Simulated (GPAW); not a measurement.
## Energy-loss spectra of SnTe3 at finite momentum

Wanted: the plasmon energy of SnTe3 and how it moves with q.

Method: DFT, revPBE, plane-wave PAW (GPAW data sets), scalar-relativistic, RPA, finite momentum transfer, in GPAW 26.7.0.

**1. The structure**

The structure is cubic, space group Fm-3m (No. 225). The conventional cell has a = 7.722 Å, b = 7.722 Å, c = 7.722 Å, α = 90.00°, β = 90.00°, γ = 90.00°. Nearest to Te lie 8 Te at 3.34 Å. Te has 4 Sn at 3.34 Å and 4 Te at 3.34 Å nearest. Nearest to Sn lie 8 Te at 3.34 Å. Farther neighbours and most contacts between anions are not listed.

Coordinates:

```cif
data_structure
_symmetry_space_group_name_H-M 'P 1'
_symmetry_Int_Tables_number 1
_cell_length_a 5.4606
_cell_length_b 5.4606
_cell_length_c 5.4606
_cell_angle_alpha 60.000
_cell_angle_beta 60.000
_cell_angle_gamma 60.000
_cell_volume 115.13
loop_
_atom_site_label
_atom_site_type_symbol
_atom_site_fract_x
_atom_site_fract_y
_atom_site_fract_z
_atom_site_occupancy
Te1 Te 0.50000 0.50000 0.50000 1
Te2 Te 0.75000 0.75000 0.75000 1
Te3 Te 0.25000 0.25000 0.25000 1
Sn4 Sn 0.00000 0.00000 0.00000 1
```

**2. Ground state**

The self-consistent density comes first; it also tells whether there is a gap, which decides the occupations and the need for a Drude term.

This step: DFT, revPBE, plane-wave PAW (GPAW data sets), scalar-relativistic, ground state (GPAW 26.7.0).

gs.py reads:

```python
from ase import Atoms
from ase.dft.bandgap import bandgap
from gpaw import GPAW, PW, FermiDirac

atoms = Atoms(['Te', 'Te', 'Te', 'Sn'],
              cell=[[0.000000000000, 3.861219000000, 3.861219000000],
                    [3.861219000000, 0.000000000000, 3.861219000000],
                    [3.861219000000, 3.861219000000, 0.000000000000]],
              scaled_positions=[[0.500000000000, 0.500000000000, 0.500000000000],
                                [0.750000000000, 0.750000000000, 0.750000000000],
                                [0.250000000000, 0.250000000000, 0.250000000000],
                                [0.000000000000, 0.000000000000, 0.000000000000]],
              pbc=[True, True, True])
atoms.calc = GPAW(mode=PW(500), xc='revPBE', kpts={'size': (5, 5, 5), 'gamma': True},
                  occupations=FermiDirac(0.05), maxiter=150, txt='gs.txt')
print('energy (eV)', atoms.get_potential_energy())
print('Fermi level (eV)', atoms.calc.get_fermi_level())
print('valence electrons', atoms.calc.get_number_of_electrons())
print('gap (eV)', bandgap(atoms.calc, output=None)[0])
print('direct gap (eV)', bandgap(atoms.calc, direct=True, output=None)[0])
atoms.calc.write('gs.gpw')
```

Started as:

```sh
$ OMP_NUM_THREADS=1 python gs.py
```

Numbers of over 12 decimals in the logs are rounded to 6 here.

The program printed:

```text
__  _  _
 | _ |_)|_||  |
 |__||  | ||/\| - 26.7.0

Versions:
  Python: 3.12.14
  ASE:    3.29.0
  Numpy:  2.5.5
  Scipy:  1.18.1
  Libxc:  7.0.0

Input parameters:
  mode=PW(ecut=500.0),
  kpts=MonkhorstPack(size=(5, 5, 5), gamma=True),
  maxiter=150,
  occupations=Occupations(name='fermi-dirac', width=0.05, fixmagmom=False),
  xc=XC(name='revPBE')

Diagonalizing LCAO Hamiltonian
Converting LCAO to pw mode

[...]
| band index |      eig [eV] | occ [0-2] |
|          0 |       -14.304 |     2.000 |
|        ... |               |           |
|         10 |         4.080 |     2.000 |
|         11 |         4.080 |     2.000 |
[...]
|         19 |        11.492 |     0.000 |
|         20 |        11.492 |     0.000 |

No gap
No difference between direct/indirect transitions

--- standard output ---
energy (eV) -11.552420
Fermi level (eV) 7.200511
valence electrons 32.0
gap (eV) 0.0
direct gap (eV) 0.0
[key lines of the parts left out:]
Converged in 8 steps
Free energy:     -11.574551
dipole moment: (-26.106030, -26.106030, -26.106030)  # |e|*Ang
```

Run time: 12 s. Hardware: 1 thread of Arm Neoverse V2, shared host; peak memory 0.17 GiB.

Numbers from this step:

- energy: -11.55 eV
- Fermi energy: 7.201 eV
- electrons: 32

There are states at the Fermi level within the smearing, so the occupations stay smeared.

**3. Bands for the response**

The response needs many more empty bands than the density does.

This step: DFT, revPBE, plane-wave PAW (GPAW data sets), scalar-relativistic, bands at fixed density (GPAW 26.7.0).

nscf.py reads:

```python
from ase.dft.bandgap import bandgap
from gpaw import GPAW, FermiDirac

calc = GPAW('gs.gpw').fixed_density(kpts={'size': (8, 8, 8), 'gamma': True}, nbands=76, convergence={'bands': 70},
                                    occupations=FermiDirac(0.05), txt='nscf.txt')
print('gap (eV)', bandgap(calc, output=None)[0])
print('direct gap (eV)', bandgap(calc, direct=True, output=None)[0])
print('top band over the Fermi level (eV)', min(calc.get_eigenvalues(kpt=k)[69] for k in range(len(calc.get_ibz_k_points()))) - calc.get_fermi_level())
calc.write('full.gpw', mode='all')
```

Started as:

```sh
$ OMP_NUM_THREADS=1 python nscf.py
```

The program printed:

```text
Diagonalizing LCAO Hamiltonian
Converting LCAO to pw mode
convergence criteria:
- Maximum integral of absolute [eigenst]ate change: 4e-08 eV^2 / valence electron
maximum number of iterations: 150

SCF iterations
|iter     |      energy | eigst |  dens |
|iter:   1||             | +3.73 |       |
|iter:   2||             | +2.51 |       |
|iter:   3||             | +1.61 |       |
[...]
|iter:  21||             | -6.73 |       |
|iter:  22||             | -7.10 |       |
|iter:  23||             | -7.46c|       |
SCF steps: 23
  __  _  _
 | _ |_)|_||  |
 |__||  | ||/\| - 26.7.0

Versions:
  Python: 3.12.14
  ASE:    3.29.0
  Numpy:  2.5.5
  Scipy:  1.18.1
  Libxc:  7.0.0

Input parameters:
  mode=PW(ecut=500.0),
  convergence={'bands': 70},
  gpts=array([30, 30, 30]),
  kpts=MonkhorstPack(size=(8, 8, 8), gamma=True),
  maxiter=150,
  nbands=76,
  occupations=Occupations(name='fermi-dirac', width=0.05, fixmagmom=False),
  parallel={},
  xc=XC(name='revPBE')

--- standard output ---
gap (eV) 0.0
direct gap (eV) 0.0
top band over the Fermi level (eV) 27.144032
```

It took 4.7 min on 1 thread; peak memory 0.3 GiB.

**4. Loss at finite momentum**

The inverse dielectric function at finite momentum is what electrons and inelastic X-rays measure.

This step: DFT, revPBE, plane-wave PAW (GPAW data sets), scalar-relativistic, RPA, finite momentum transfer (GPAW 26.7.0).

eels.py reads:

```python
import numpy as np
from gpaw.response.df import DielectricFunction

df = DielectricFunction('full.gpw', frequencies={'type': 'nonlinear', 'domega0': 0.03, 'omega2': 8},
                        ecut=80,
                        eta=0.15,
                        nbands=70,
                        txt='df.txt')
for i, q_c in enumerate([[0.1250000000, 0.1250000000, 0.0000000000], [0.2500000000, 0.2500000000, 0.0000000000], [0.3750000000, 0.3750000000, 0.0000000000], [0.5000000000, 0.5000000000, 0.0000000000]]):
    df.get_eels_spectrum(xc='RPA', q_c=np.array(q_c), filename=f'eels_{i}.csv')
```

Started as:

```sh
$ OMP_NUM_THREADS=1 python eels.py
```

The program printed:

```text
Using integrator: PointIntegrator
NonLinearFrequencyDescriptor(from 0.000 to 53.065 eV, 473 points)
Nonperiodic BCs:  [False False False]
Using integrator: PointIntegrator
NonLinearFrequencyDescriptor(from 0.000 to 53.065 eV, 473 points)
Nonperiodic BCs:  [False False False]
Using integrator: PointIntegrator

Calculating chi0 body with:
    Ground state adapter containing:
    Number of spins: 1
    Number of kpoints: 512
    Number of irreducible kpoints: 29
    Number of completely occupied states: 13
    Number of partially occupied states: 18

    Linear response parametrization:
    q_c: [0.125, 0.125, 0.0]
    Number of frequency points: 473
    Planewave cutoff: 80.0
    Number of bands: 70
    Number of planewaves: 173
    Broadening (eta): 0.15

Integrating chi0 body.

Symmetries of q_c:
    Direct symmetries (Uq -> q): 8
    Indirect symmetries (TUq -> q): 0
In total 8 allowed symmetries.

100 groups of equivalent kpoints. 80.46875% reduction.

Integral kind: spectral function
```

Wall time 3.4 min (1 thread); peak memory 1 GiB.

This step gave:

* centre of weight of the strongest loss peak in the window: 17.40 eV

The momentum lies along (0.00, 0.00, 1.00); shown as far as the bands summed reach, 27 eV; sum at mesh points, not converged in k. The loss function −Im 1/ε(q,E) by energy loss; read off at these points:

```
energy loss (eV)  q = 0.20 Å⁻¹  q = 0.41 Å⁻¹  q = 0.61 Å⁻¹  q = 0.81 Å⁻¹
             0.0             0             0             0             0
             1.0       0.00987        0.0115        0.0148        0.0147
             2.0        0.0261        0.0289        0.0292        0.0276
             3.0        0.0497        0.0476        0.0445        0.0457
             4.0        0.0561        0.0579        0.0625        0.0738
             5.0        0.0929        0.0822        0.0807         0.101
             6.0         0.268         0.170         0.162         0.159
             7.0         0.241         0.495         0.431         0.318
             8.0         0.252         0.278         0.345         0.446
             9.0         0.266         0.284         0.298         0.252
            10.0         0.450         0.345         0.328         0.336
            11.0         0.564         0.430         0.344         0.358
            12.0         0.816         0.544         0.433         0.435
            13.0          1.05         0.805         0.489         0.441
            14.0          1.24         0.993         0.738         0.494
            15.0          1.57          1.41         0.976         0.601
            16.0          2.25          1.98          1.53          1.07
            17.0          2.86          2.83          2.14          1.27
            17.6          3.18          2.85          2.35          1.44
            18.0          3.10          3.02          2.89          1.64
            18.2          2.88          3.03          2.93          1.80
            18.3          2.75          3.01          2.91          1.90
            19.0          2.04          2.47          2.57          2.33
            19.2          1.93          2.29          2.35          2.38
            20.0          1.28          1.49          2.01          2.23
            21.0         0.907         0.999          1.32          1.98
            22.0         0.897         0.959          1.21          1.63
            23.0         0.619         0.737         0.869          1.14
            24.0         0.684         0.725         0.790         0.846
            25.0         0.833         0.838         0.852         0.952
            25.3         0.968         0.958         0.977          1.14
            26.0         0.442         0.466         0.508         0.572
            27.0         0.291         0.306         0.306         0.356
```

The loss function −Im 1/ε(q,E) (q = 0.20 Å⁻¹) has its highest peak at 17.6 eV.

**5. Loss with ALDA**

ALDA on top of RPA lets exchange and correlation respond too.

This step: DFT, revPBE, plane-wave PAW (GPAW data sets), scalar-relativistic, linear-response TDDFT with the ALDA kernel, finite momentum transfer (GPAW 26.7.0).

eels.py reads:

```python
import numpy as np
from gpaw.response.df import DielectricFunction

df = DielectricFunction('full.gpw', frequencies={'type': 'nonlinear', 'domega0': 0.03, 'omega2': 8},
                        ecut=80,
                        eta=0.15,
                        nbands=70,
                        txt='df.txt')
for i, q_c in enumerate([[0.0000000000, 0.2500000000, 0.0000000000], [0.0000000000, 0.5000000000, 0.0000000000]]):
    df.get_eels_spectrum(xc='ALDA', q_c=np.array(q_c), filename=f'eels_{i}.csv')
```

Started as:

```sh
$ OMP_NUM_THREADS=1 python eels.py
```

The program printed:

```text
Using integrator: PointIntegrator
NonLinearFrequencyDescriptor(from 0.000 to 53.065 eV, 473 points)
Nonperiodic BCs:  [False False False]
Using integrator: PointIntegrator
NonLinearFrequencyDescriptor(from 0.000 to 53.065 eV, 473 points)
Nonperiodic BCs:  [False False False]
Using integrator: PointIntegrator

Calculating chi0 body with:
    Ground state adapter containing:
    Number of spins: 1
    Number of kpoints: 512
    Number of irreducible kpoints: 29
    Number of completely occupied states: 13
    Number of partially occupied states: 18

    Linear response parametrization:
    q_c: [0.0, 0.25, 0.0]
    Number of frequency points: 473
    Planewave cutoff: 80.0
    Number of bands: 70
    Number of planewaves: 187
    Broadening (eta): 0.15

Integrating chi0 body.

Symmetries of q_c:
    Direct symmetries (Uq -> q): 6
    Indirect symmetries (TUq -> q): 0
In total 6 allowed symmetries.

120 groups of equivalent kpoints. 76.5625% reduction.

Integral kind: spectral function
```

The job ended after 2.1 min (1 thread; peak memory 2.1 GiB).

Numbers from this step:

```
centre of weight of the strongest loss peak in the window : 17.55 eV
```

The momentum lies along (0.58, -0.58, 0.58); shown as far as the bands summed reach, 27 eV; sum at mesh points, not converged in k. The loss function −Im 1/ε(q,E) by energy loss; read off at these points:

```
energy loss (eV)  q = 0.35 Å⁻¹  q = 0.70 Å⁻¹
             0.0             0             0
             1.0        0.0177        0.0231
             2.0        0.0470        0.0577
             3.0        0.0584        0.0694
             4.0        0.0678         0.102
             5.0        0.0998         0.160
             6.0         0.194         0.218
             7.0         0.220         0.243
             8.0         0.192         0.285
             9.0         0.276         0.283
            10.0         0.344         0.253
            11.0         0.411         0.254
            12.0         0.574         0.334
            13.0         0.787         0.386
            14.0          1.02         0.492
            15.0          1.46         0.780
            16.0          2.16          1.27
            17.0          3.12          2.09
            17.7          3.47          2.71
            18.0          3.33          2.65
            18.7          2.59          2.92
            19.0          2.20          2.80
            20.0          1.38          2.39
            21.0         0.994          1.60
            22.0          1.10          1.26
            23.0         0.657         0.798
            24.0         0.628         0.686
            25.0         0.884         0.926
            25.3         0.978          1.05
            26.0         0.412         0.468
            27.0         0.243         0.295
```

The loss function −Im 1/ε(q,E) (q = 0.35 Å⁻¹) has its highest peak at 17.7 eV.

**6. Results**

| Quantity | Value |
| --- | --- |
| centre of weight of the strongest loss peak in the window (loss at finite momentum, q = 0.20 per Å) | 17.4 eV |
| centre of weight of the strongest loss peak in the window (loss with ALDA, q = 0.35 per Å) | 17.5 eV |

**Reading.** At q = 0.20 Å⁻¹ the loss function has distinct maxima near 17.7 eV and 25.3 eV. Loss at finite momentum: the centre of weight of the main loss peak, taken over the points above half height, moves from 17.4 eV at q = 0.20 Å⁻¹ to 19.9 eV at 0.81 Å⁻¹. Heights and fine structure depend on the k-mesh and the broadening typed. Spin-orbit coupling is left out although heavy atoms are present. The window ends at 27 eV, and stronger loss can lie above it. 

[Machine, clock and banner lines and Python warnings are left out of the logs.]

[Logs are printed without paths, hosts, clocks, repeated set-up lines and the standing remarks that a program may print on its own settings, such as how far it seeks lower states.]

[Hosts, paths, dates, database ids (printed as entryN), source tags and the programs' standing remarks are cut or masked in the printed files.]
